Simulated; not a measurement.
# Charge state −2 of P_i (6-fold void) in BP (F-43m)

Aim: the structure, spin and electronic states of P_i (6-fold void) in BP (F-43m) with charge −2. The model is a cell of 54 host atoms with 1 P put in.

Program: an electronic-structure code. Level of theory: plane-wave PAW DFT, r2SCAN; relaxation and single points of a defect supercell at fixed charge in a uniform background. Results are calculated unless marked as measured.

## 1. Starting point

The cell holds 55 atoms: 27 B and 28 P. Cell: a = 9.623 Å, b = 9.623 Å, c = 9.623 Å, α = 60.0°, β = 60.0°, γ = 60.0°. It derives from BP (space group F-43m). Nearest the centre at fractional (0.792, 0.125, 0.292): P55 at 0.00 Å, P38 at 1.88 Å, B3 at 1.88 Å, B45 at 1.88 Å, P50 at 1.88 Å, P20 at 1.88 Å, B39 at 1.88 Å, P52 at 2.95 Å. The cell carries charge −2.

Coordinates:

```xyz
55
Lattice="0.0000 6.8046 6.8046 6.8046 0.0000 6.8046 6.8046 6.8046 0.0000" Properties=species:S:1:pos:R:3 pbc="T T T"
B     0.0000    0.0000    0.0000
P     3.4023    3.4023    3.4023
B     2.2682    2.2682    0.0000
P     5.6705    5.6705    3.4023
B     4.5364    4.5364    0.0000
P     7.9386    7.9386    3.4023
B     2.2682    0.0000    2.2682
P     5.6705    3.4023    5.6705
B     4.5364    2.2682    2.2682
P     7.9386    5.6705    5.6705
B     6.8046    4.5364    2.2682
P    10.2068    7.9386    5.6705
B     4.5364    0.0000    4.5364
P     7.9386    3.4023    7.9386
B     6.8046    2.2682    4.5364
P    10.2068    5.6705    7.9386
B     9.0727    4.5364    4.5364
P    12.4750    7.9386    7.9386
B     0.0000    2.2682    2.2682
P     3.4023    5.6705    5.6705
B     2.2682    4.5364    2.2682
P     5.6705    7.9386    5.6705
B     4.5364    6.8046    2.2682
P     7.9386   10.2068    5.6705
B     2.2682    2.2682    4.5364
P     5.6705    5.6705    7.9386
B     4.5364    4.5364    4.5364
P     7.9386    7.9386    7.9386
B     6.8046    6.8046    4.5364
P    10.2068   10.2068    7.9386
B     4.5364    2.2682    6.8046
P     7.9386    5.6705   10.2068
B     6.8046    4.5364    6.8046
P    10.2068    7.9386   10.2068
B     9.0727    6.8046    6.8046
P    12.4750   10.2068   10.2068
B     0.0000    4.5364    4.5364
P     3.4023    7.9386    7.9386
B     2.2682    6.8046    4.5364
P     5.6705   10.2068    7.9386
B     4.5364    9.0727    4.5364
P     7.9386   12.4750    7.9386
B     2.2682    4.5364    6.8046
P     5.6705    7.9386   10.2068
B     4.5364    6.8046    6.8046
P     7.9386   10.2068   10.2068
B     6.8046    9.0727    6.8046
P    10.2068   12.4750   10.2068
B     4.5364    4.5364    9.0727
P     7.9386    7.9386   12.4750
B     6.8046    6.8046    9.0727
P    10.2068   10.2068   12.4750
B     9.0727    9.0727    9.0727
P    12.4750   12.4750   12.4750
P     2.8352    7.3716    6.2375
```

The host's dielectric constants go in as inputs: 9.31 for the electrons alone, 9.42 with the ions, computed on the host (DFPT, PBEsol, on the r2SCAN cell), and a cell off the functional's own equilibrium shifts the ionic part.

The cell's shortest repeat is 9.6 Å.

The total moment is held at 1 μB.

## 2. Relaxing the atoms, r2SCAN

Random displacements of about 0.05 Å break the site symmetry at the start, so that the relaxation can reach a distorted minimum if there is one. Forces are taken on a 2×2×2 shifted mesh. The cell holds 2 electrons more than the neutral one, with a uniform background that keeps it neutral on the whole. The electron count is odd, so at least one spin is unpaired; this run locks the moment at 1 μB.

The input, qm2_M1.relax/input.yaml:

```yaml
crystal:
  lattice:
    - [0.0, 2.26818541, 2.26818541]
    - [2.26818541, 0.0, 2.26818541]
    - [2.26818541, 2.26818541, 0.0]
  atoms:
    - { symbol: B, position: [0.0, 0.0, 0.0] }
    - { symbol: P, position: [0.75, 0.75, 0.75] }
  supercell: [3, 3, 3]
  defects:
    - { interstitial: { symbol: P, position: [0.791667, 0.125, 0.291667] } }
total_charge: -2
basis:
  ecutwfc: 500
  xc_grid: 2
hamiltonian:
  xc: r2scan
  pseudopotentials: { kind: paw, paw: { folder: soft_1 } }
kpoints:
  mp_grid: { grid: [2, 2, 2], shift: [0.5, 0.5, 0.5] }
magnetization:
  spin_polarized: true
  initial_magnetization: 1
  spin_locking: { lock_magnetization: hard }
scf:
  occupations: { method: fixed }
  max_iter: 100
output:
  forces: true
  charged_corrections: { epsilon: 9.31, static_epsilon: 9.42 }
relax:
  f_tol: 0.02
  max_steps: 80
  random_displacement: { amplitude: 0.05, seed: 9548 }
checkpoint:
  write: "../qm2_M1.relax.run"
  compress: false
  write_wavefunctions: true
  write_every: 100000
```

Launch:

```bash
> dft run input.yaml --threads 4 --pin off --max-ram 7536MiB --backend cpu --events-out ev --progress --plain --runs-dir out
```

Numbers of over 12 decimals in the logs are rounded to 6 here.

The log of the run:

```text
[... repeated set-up lines and file paths are left out, and long positions are rounded to six places ...]
Warning: This run holds its total moment fixed (magnetization.spin_locking.lock_magnetization: hard) and mixes its density by anderson or broyden (scf.mixing.algorithm, typed or taken by auto). [...]
Engine: dft, x86_64-unknown-linux-gnu
Pseudopotentials: kind: paw
Pseudopotential: B, paw, valence charge 3, recommended cutoff 500 eV (meta_gga), soft_1/B.paw
Pseudopotential: P, paw, valence charge 5, recommended cutoff 500 eV (meta_gga), soft_1/P.paw
Functional definition: r2SCAN
  parameter k0 = 0.174
  parameter k1 = 0.065
  parameter a1 = 4.9479
  exchange = r2scan_x(k0 = k0, k1 = k1, a1 = a1)
  correlation = r2scan_c
Crystal: 55 atoms, lattice volume = 630.129 Å³
Basis set: ecut = 500 eV, 16049 PW (Γ), exchange–correlation on 144×144×144 points (8 copies of the dense FFT grid, shifted against one another)
Bands: 167, of which v1, the nominal top of the filled ones, is band 112 counted from 1 (111 counted from 0)
Symmetry: 1 space group operations
k-points: 4 of 8 (time reversal used)
Non-local potential: B, projectors of the file, l = 0: 2, l = 1: 2, l = 2: 1
Non-local potential: P, projectors of the file, l = 0: 2, l = 1: 2, l = 2: 1
PAW form: soft (Blöchl's): semilocal exchange-correlation on the pseudo side does not see the compensation charge
PAW frozen core: B, regenerated for the run's functional (the file was generated under x = pbe(κ = 0.804, μ = 0.219515), c = pbe(β = 0.066725))
PAW frozen core: P, regenerated for the run's functional (the file was generated under x = pbe(κ = 0.804, μ = 0.219515), c = pbe(β = 0.066725))
PAW one-centre angular grid: B, 302 points (default); XC on 223 of its mesh's 2233 points in the sphere
PAW one-centre angular grid: P, 302 points (default); XC on 160 Gauss nodes
Initial density: superposition of atomic densities (chi_scale 0.1, normalization cell)
Starting moments: Σ|m| = 1 μB on 55 of 55 sites
Initial wavefunctions: pseudopotential atomic-orbital guess
Functional: x = r2scan, c = r2scan; τ floored in thin density (d = 2e-4 eV/Å³)
SCF iter   1: F=—  HF=-25482.628032 eV  |F-HF|=—  |Δ(HF+E_count)|=         —  Δρ=4.26e-2 (↑4.26e-2 ↓4.23e-2)  dr2=5.08e1  dr2_τ=1.56e0  dr2_m=1.29e-2  M=1.000 μB ∫|m|=1.000 μB  β_m=1.20  ethr=3.10e-3  ⟨swp⟩=6.8  Hψ=5143  notcnv=0  defer=412
preconditioner: auto → Resta (q_TF=auto, 2.295 Å⁻¹)  ε∞=4.5  [insulator: Δε(μ)=0.155 eV  Ē_g=11.766 eV  n_scr=136 (ndim 8)  ℏωp=22.1 eV  f_vac=0.000  ε∞_Penn≈4.5]
spin=Collinear: Resta preconditioning applied to the charge; magnetization (m = ρ↑ − ρ↓) channel mixes plain (no charge-response kernel on spin).
SCF iter   2: F=—  HF=-25476.165415 eV  |F-HF|=—  |Δ(HF+E_count)|=    6.46e0  Δρ=2.90e-2 (↑2.90e-2 ↓2.89e-2)  dr2=2.15e1  dr2_τ=4.90e-2  dr2_m=3.93e-3  M=1.000 μB ∫|m|=1.049 μB  β_m=1.20  ethr=3.10e-3  ⟨swp⟩=2.9  Hψ=2129  notcnv=0  defer=423  κ⁻¹=1.0e0(r=1)
SCF iter   3: F=—  HF=-25472.991402 eV  |F-HF|=—  |Δ(HF+E_count)|=    3.17e0  Δρ=1.13e-2 (↑1.12e-2 ↓1.13e-2)  dr2=2.94e0  dr2_τ=1.31e-2  dr2_m=3.38e-3  M=1.000 μB ∫|m|=1.164 μB  β_m=1.20  ethr=3.10e-3  ⟨swp⟩=3.1  Hψ=1904  notcnv=0  defer=421  κ⁻¹=7.7e-2(r=2)
SCF iter   4: F=—  HF=-25472.798599 eV  |F-HF|=—  |Δ(HF+E_count)|=   1.93e-1  Δρ=5.10e-3 (↑5.10e-3 ↓5.05e-3)  dr2=6.59e-1  dr2_τ=2.27e-3  dr2_m=4.01e-4  M=1.000 μB ∫|m|=1.118 μB  β_m=1.20  ethr=1.32e-3  ⟨swp⟩=3.0  Hψ=1889  notcnv=0  defer=426  κ⁻¹=9.6e-3(r=3)
SCF iter   5: F=—  HF=-25472.767829 eV  |F-HF|=—  |Δ(HF+E_count)|=   3.08e-2  Δρ=1.44e-3 (↑1.38e-3 ↓1.44e-3)  dr2=5.72e-2  dr2_τ=2.69e-4  dr2_m=4.14e-4  M=1.000 μB ∫|m|=1.064 μB  β_m=1.20  ethr=2.96e-4  ⟨swp⟩=3.8  Hψ=2108  notcnv=0  defer=428  κ⁻¹=1.0e-3(r=4)
SCF iter   6: F=—  HF=-25472.775763 eV  |F-HF|=—  |Δ(HF+E_count)|=   7.93e-3  Δρ=6.41e-4 (↑6.33e-4 ↓6.41e-4)  dr2=6.45e-3  dr2_τ=1.22e-4  dr2_m=3.45e-5  M=1.000 μB ∫|m|=1.084 μB  β_m=1.20  ethr=2.56e-5  ⟨swp⟩=3.6  Hψ=2106  notcnv=0  defer=428  κ⁻¹=9.8e-5(r=5)
SCF iter   7: F=—  HF=-25472.777789 eV  |F-HF|=—  |Δ(HF+E_count)|=   2.03e-3  Δρ=3.36e-4 (↑3.36e-4 ↓3.27e-4)  dr2=1.45e-3  dr2_τ=4.77e-5  dr2_m=1.07e-5  M=1.000 μB ∫|m|=1.089 μB  β_m=1.20  ethr=2.89e-6  ⟨swp⟩=2.6  Hψ=2108  notcnv=0  defer=428  κ⁻¹=2.5e-5(r=6)
SCF iter   8: F=—  HF=-25472.778456 eV  |F-HF|=—  |Δ(HF+E_count)|=   6.67e-4  Δρ=1.48e-4 (↑1.42e-4 ↓1.48e-4)  dr2=2.75e-4  dr2_τ=5.82e-6  dr2_m=3.95e-6  M=1.000 μB ∫|m|=1.084 μB  β_m=1.20  ethr=6.48e-7  ⟨swp⟩=2.2  Hψ=1842  notcnv=0  defer=428  κ⁻¹=7.4e-6(r=7)
SCF iter   9: F=—  HF=-25472.778653 eV  |F-HF|=—  |Δ(HF+E_count)|=   1.97e-4  Δρ=3.87e-5 (↑3.87e-5 ↓3.82e-5)  dr2=2.65e-5  dr2_τ=2.09e-7  dr2_m=5.43e-7  M=1.000 μB ∫|m|=1.084 μB  β_m=1.20  ethr=1.23e-7  ⟨swp⟩=2.5  Hψ=1842  notcnv=0  defer=428  κ⁻¹=1.4e-6(r=8)
SCF iter  10: F=—  HF=-25472.778662 eV  |F-HF|=—  |Δ(HF+E_count)|=   9.72e-6  Δρ=1.31e-5 (↑1.29e-5 ↓1.31e-5)  dr2=3.21e-6  dr2_τ=1.09e-7  dr2_m=8.80e-8  M=1.000 μB ∫|m|=1.085 μB  β_m=1.20  ethr=4.48e-9  ⟨swp⟩=5.5  Hψ=4098  notcnv=0  κ⁻¹=2.8e-7(r=8)
SCF iter  11: F=-25472.778660 eV  HF=-25472.778661 eV  |F-HF|=7.24e-7  |Δ(HF+E_count)|=   1.45e-6  Δρ=6.16e-6 (↑5.98e-6 ↓6.16e-6)  dr2=5.38e-7  dr2_τ=4.22e-8  dr2_m=1.45e-8  M=1.000 μB ∫|m|=1.085 μB  ethr=1.44e-9  ⟨swp⟩=4.1  Hψ=3182  notcnv=0
SCF 1 converged in 11 iterations: F = -25472.778660 eV  dr2 = 5.38e-7
  greatest PAW one-centre occupation: 0.838 electrons in one spin orbital (limit 2), on the P atom at site 54 (counted from 0), in its partial waves of l = 0
relax step   1: F+E_penalty+E_count = -25472.77866008 eV  Δ(F+E_penalty+E_count) = +0.000e0 eV  max|allowed force component| = 9.225e0 eV/Å  Δτ_max = 0.0000 Å  (11 SCF iters, dr2 threshold 1.00e-5 eV, accepted)
[... the SCF cycles and remarks between the steps are left out from here to the last step ...]
relax step   2: F+E_penalty+E_count = -25476.50899895 eV  Δ(F+E_penalty+E_count) = -3.730e0 eV  max|allowed force component| = 4.175e0 eV/Å  Δτ_max = 0.1610 Å  (8 SCF iters, dr2 threshold 1.00e-4 eV, accepted)
relax step   3: F+E_penalty+E_count = -25477.97465790 eV  Δ(F+E_penalty+E_count) = -1.466e0 eV  max|allowed force component| = 1.148e0 eV/Å  Δτ_max = 0.2000 Å  (8 SCF iters, dr2 threshold 1.00e-4 eV, accepted)
relax step   4: F+E_penalty+E_count = -25478.59228553 eV  Δ(F+E_penalty+E_count) = -6.176e-1 eV  max|allowed force component| = 1.785e0 eV/Å  Δτ_max = 0.2000 Å  (8 SCF iters, dr2 threshold 9.95e-5 eV, accepted)
[...]
SCF iter   3: F=—  HF=-25479.910566 eV  |F-HF|=—  |Δ(HF+E_count)|=   4.80e-5  Δρ=7.21e-5 (↑7.21e-5 ↓7.18e-5)  dr2=8.22e-5  dr2_τ=2.74e-7  dr2_m=1.39e-8  M=1.000 μB ∫|m|=1.021 μB  β_m=1.20  ethr=2.44e-7  ⟨swp⟩=2.6  Hψ=1732  notcnv=0  defer=427  κ⁻¹=2.6e-1(r=2)
SCF iter   4: F=—  HF=-25479.910333 eV  |F-HF|=—  |Δ(HF+E_count)|=   2.33e-4  Δρ=1.64e-5 (↑1.64e-5 ↓1.61e-5)  dr2=6.03e-6  dr2_τ=1.05e-8  dr2_m=3.93e-9  M=1.000 μB ∫|m|=1.021 μB  β_m=1.20  ethr=3.69e-8  ⟨swp⟩=3.0  Hψ=1834  notcnv=0  defer=426  κ⁻¹=4.2e-3(r=3)
SCF iter   5: F=—  HF=-25479.910334 eV  |F-HF|=—  |Δ(HF+E_count)|=   7.79e-7  Δρ=5.89e-6 (↑5.59e-6 ↓5.89e-6)  dr2=5.93e-7  dr2_τ=1.63e-9  dr2_m=3.15e-9  M=1.000 μB ∫|m|=1.021 μB  β_m=1.20  ethr=2.70e-9  ⟨swp⟩=2.2  Hψ=1568  notcnv=0  defer=426  κ⁻¹=2.3e-4(r=4)
SCF iter   6: F=—  HF=-25479.910334 eV  |F-HF|=—  |Δ(HF+E_count)|=   2.93e-7  Δρ=2.63e-6 (↑2.63e-6 ↓2.62e-6)  dr2=1.64e-7  dr2_τ=5.49e-10  dr2_m=8.98e-10  M=1.000 μB ∫|m|=1.021 μB  β_m=1.20  ethr=4.48e-11  ⟨swp⟩=4.8  Hψ=3814  notcnv=0  κ⁻¹=1.2e-4(r=5)
SCF iter   7: F=—  HF=-25479.910334 eV  |F-HF|=—  |Δ(HF+E_count)|=   3.61e-8  Δρ=7.77e-7 (↑7.77e-7 ↓7.62e-7)  dr2=1.35e-8  dr2_τ=6.18e-11  dr2_m=6.50e-10  M=1.000 μB ∫|m|=1.021 μB  β_m=1.20  ethr=4.48e-11  ⟨swp⟩=4.0  Hψ=3573  notcnv=0  κ⁻¹=2.3e-5(r=6)
SCF iter   8: F=-25479.910334 eV  HF=-25479.910334 eV  |F-HF|=8.04e-10  |Δ(HF+E_count)|=   2.28e-9  Δρ=4.21e-7 (↑4.21e-7 ↓4.07e-7)  dr2=4.40e-9  dr2_τ=1.93e-11  dr2_m=1.04e-10  M=1.000 μB ∫|m|=1.021 μB  ethr=6.07e-12  ⟨swp⟩=3.0  Hψ=2806  notcnv=0
SCF 12 converged in 8 iterations: F = -25479.910334 eV  dr2 = 4.40e-9
relax step  12: F+E_penalty+E_count = -25479.91033401 eV  Δ(F+E_penalty+E_count) = -1.307e-3 eV  max|allowed force component| = 1.675e-2 eV/Å  Δτ_max = 0.0044 Å  (8 SCF iters, accepted)
NSCF: frozen V_eff on 4 k-points
the band table was solved once a step of the walk had ended and its energy, with any forces and stress, was formed, with the checks that follow a solve (8030 applications of the Hamiltonian). They found nothing against the state; [...]
iter 1 solved again at ethr=1.96e-12 eV; its pass at ethr=3.10e-3 eV (dr2=4.37e-9 eV) is discarded
SCF iter   1: F=—  HF=-25479.910334 eV  |F-HF|=—  |Δ(HF+E_count)|=         —  Δρ=4.19e-7 (↑4.19e-7 ↓4.06e-7)  dr2=4.36e-9  dr2_τ=1.93e-11  dr2_m=1.04e-10  M=1.000 μB ∫|m|=1.021 μB  β_m=1.20  ethr=1.96e-12  ⟨swp⟩=2.1  Hψ=4600  notcnv=0
SCF iter   2: F=-25479.910334 eV  HF=-25479.910334 eV  |F-HF|=5.86e-10  |Δ(HF+E_count)|=  6.22e-10  Δρ=3.00e-7 (↑2.96e-7 ↓3.00e-7)  dr2=2.36e-9  dr2_τ=8.67e-12  dr2_m=8.09e-12  M=1.000 μB ∫|m|=1.021 μB  ethr=1.96e-12  ⟨swp⟩=2.0  Hψ=2260  notcnv=0
SCF 13 converged in 2 iterations: F = -25479.910334 eV  dr2 = 2.36e-9
NSCF: frozen V_eff on 4 k-points
the band table was solved once a step of the walk had ended and its energy, with any forces and stress, was formed, with the checks that follow a solve (4877 applications of the Hamiltonian). They found nothing against the state; [...]
SCF converged after 2 iterations
Stability not checked: this state was not tested for a lower state beside it, because the mixer in use, unlike msr1, does not test its closes by its own steps (another_mixer; see scf.mixing.algorithm and scf.lower_state_search)
Magnetization: 1.0000 μB (112.0000 up, 111.0000 down)
Absolute magnetization: 1.0221 μB (∫|ρ↑−ρ↓|, with the PAW one-centre terms)
Spin contamination: 0.0004 ħ² per cell (⟨S²⟩ above its minimum at these occupations)
Per-site moments (μB) at R_I (Å): [(0.010221, 0.770884), (0.00599415, 0.807852), (0.010822, 0.769984), [... 52 left out ...]
Free energy (F): -25479.910334 eV
Harris-Foulkes:  -25479.910334 eV  (|F-HF|=5.86e-10)
Internal energy: -25479.910334 eV  (E = F + TS)
E sigma→0 (E₀):  -25479.910334 eV
Fermi energy:    11.267420 (↑ 11.385430, ↓ 10.293978) eV
--- Per-component energies (eV) ---
  E_band       = 598.127010
  E_kinetic    = 3404.346000
  E_local      = -1676.364496  (includes V_loc(G=0)·N_el)
  E_nonlocal   = 1091.038761
  E_hartree    = 492.805847
  E_xc         = -2843.934863
  E_vxc        = -3059.570947  (∫ρ·V_xc dr)
  E_paw        = -18000.980305  (= ΣΔE_a)
  E_vpaw       = -286.573173  (= ΣTr[D̂ρ^β])
  E_aug_tail   = 0.000007  (compensation charges beyond the density's cutoff)
  E_vtau       = 139.639175  (kinetic-family band-sum trace: ∫τ·v_τ [+ j·A + Jᵃ·Aᵃ] dr)
  E_ewald      = -7943.779762
  E_core_change = -3.041523  (= ΣΔE_core)
  E_smearing   = -0.000000  (= −TS)
  E_closure    = 0.000000  (closes the sum)
  E_deformation_potential = -33.265274  (in the stress; not in F)
  Σ components = -25479.910334   (vs F -25479.910334, Δ=0.00e0)
--- Forces (eV/Å), atoms counted from 1 ---
  atom   1  B      0.01114918    -0.01449138     0.00321341
  atom   2  P      0.00231387    -0.00192330    -0.00062396
  atom   3  B     -0.00281303     0.00963023     0.00336920
  [... 16 atoms left out ...]
  atom  20  P     -0.00340924     0.00664299     0.00037174
  [... 1 atom left out ...]
  atom  22  P      0.00034219    -0.00191191     0.00396758
  [... 15 atoms left out ...]
  atom  38  P     -0.00201199    -0.00946423    -0.00472384
  atom  39  B      0.00425030     0.00812083     0.00427697
  [... 1 atom left out ...]
  atom  41  B     -0.00352786     0.00199331    -0.00544438
  [... 3 atoms left out ...]
  atom  45  B      0.00865590     0.00474499     0.00342837
  [... 4 atoms left out ...]
  atom  50  P     -0.00469263     0.01280556    -0.00498626
  [... 1 atom left out ...]
  atom  52  P     -0.00215458     0.00194989    -0.00282447
  [... 2 atoms left out ...]
  atom  55  P     -0.00306082    -0.01668137     0.01678048
  max |Σ_I F_I| component: 2.37e-3 eV/Å
--- Charged-cell corrections in eV (Makov–Payne, q = -2.000 e, ε = 9.420) ---
  F (periodic)     = -25479.910334  (uncorrected; the corrections below are reported, never added to it)
  E_corr1          = +1.029977  (monopole, q²α_M/2εL)
  F Makov-Payne    = -25478.880357  (F + E_corr1; no measured alignment; for a localised charge, not one spread in a band: unchecked)
  no potential alignment in this run, which stands beside a crystal: run the host's input off dft write-host-input, and read the two finished runs by dft place-levels (neither reads a slab, a wire or a sheet, whose cell leaves a vacuum)
--- Band table (eV; the first three rows and the last of 8) ---
  k-point 0 ↑: bands = ["-7.0245", "-6.0246", "-5.4545", "-5.3710", [... 159 left out ...] "16.6498", "16.7002", "16.8025", "16.8834"]
  k-point 1 ↑: bands = ["-6.7618", "-6.2681", "-5.8949", "-5.6449", [... 159 left out ...] "15.9499", "15.9912", "16.0348", "16.0768"]
  [... further k-points left out ...]
--- Relaxed structure (12 steps of the walk, 11 accepted, 0 SCFs on fresh bases) ---
  F+E_penalty+E_count = -25479.91033401 eV   max|allowed force component| = 1.675e-2 eV/Å
  atoms:
    - { symbol: B, position: [0.017858, -0.005132, -0.034334] }
    - { symbol: P, position: [0.246658, 0.252479, 0.252024] }
    - { symbol: B, position: [-0.011957, 0.024778, 0.358106] }
    [... 16 atoms left out ...]
    - { symbol: P, position: [0.569629, 0.259514, 0.255154] }
    [... 1 atom left out ...]
    - { symbol: P, position: [0.578623, 0.254697, 0.586670] }
    [... 15 atoms left out ...]
    - { symbol: P, position: [0.911909, 0.265930, 0.257087] }
    - { symbol: B, position: [0.639148, 0.012876, 0.348635] }
    [... 1 atom left out ...]
    - { symbol: B, position: [0.660829, 0.004525, 0.672268] }
    [... 3 atoms left out ...]
    - { symbol: B, position: [0.659564, 0.341942, 0.337814] }
    [... 4 atoms left out ...]
    - { symbol: P, position: [1.036489, 0.852342, 0.184000] }
    [... 1 atom left out ...]
    - { symbol: P, position: [0.910102, 0.922223, 0.593904] }
    [... 2 atoms left out ...]
    - { symbol: P, position: [0.846203, 0.042177, 0.263716] }
```

Run time: 4.4 min. Hardware: 4 threads of Intel Xeon 6975P-C (Granite Rapids), shared host; peak memory 3.6 GiB.

Step by step:

```
step  energy less that of the first step (eV)  largest force component (eV/Å)
   1                                   0.0000                          9.2245
   2                                  -3.7303                          4.1751
   3                                  -5.1960                          1.1477
   4                                  -5.8136                          1.7855
   5                                  -5.9370                          1.6033
   6                                  -6.4372                          1.1254
   7                                  -6.7294                          0.9152
   8                                  -6.9633                          1.1488
   9                                  -7.1190                          0.2183
  10                                  -7.1304                          0.0854
  11                                  -7.1251                          0.1051
  12                                  -7.1317                          0.0167
```

Relaxation step 11 was tried and not accepted.

The atoms that moved most (Å, from the sites as typed, ahead of the random displacement, the mean shift of all atoms taken out):

```
atom      dx      dy      dz  length
 P50  -0.889   0.367   0.375   1.032
 P55  -0.756   0.181  -0.195   0.801
  B3   0.335   0.088   0.085   0.357
  B1  -0.270  -0.112   0.084   0.304
 B39   0.190  -0.083  -0.102   0.231
 B15  -0.130   0.060  -0.102   0.176
 P38   0.155   0.016   0.073   0.172
 P18  -0.091  -0.039   0.073   0.123
```

The largest force component ends at 0.0167 eV/Å, within the tolerance of 0.02 eV/Å. The energy fell by 7.13 eV, counted from the randomly displaced start.

Neighbours of P55 at the end:

| atom | distance (Å) |
| --- | --- |
| B39 | 1.849 |
| B3 | 1.891 |
| P50 | 1.982 |
| P20 | 2.438 |
| P38 | 2.495 |
| B1 | 2.642 |
| P42 | 2.756 |
| B45 | 2.766 |

Among the bonds that opened: P50–B39 1.96 to 3.16 Å.

Among the atoms that came to bonding distance: P50–P8 2.44 Å (from 3.21); P50–P18 2.49 Å (from 3.21).

(Part 1 of 2 ends here.)

[Logs are printed without paths, hosts, clocks, repeated set-up lines and the standing remarks that a program may print on its own settings, such as how far it seeks lower states.]

[Hosts, paths, dates, database ids (printed as entryN), source tags and the programs' standing remarks are cut or masked in the printed files.]

[A defect's name tells the site on which it was built; relaxed atoms can leave that site.]

[For some hosts the program warned that the k-mesh of the response run may be too coarse for force constants and the static dielectric constant; such warnings are not shown here.]
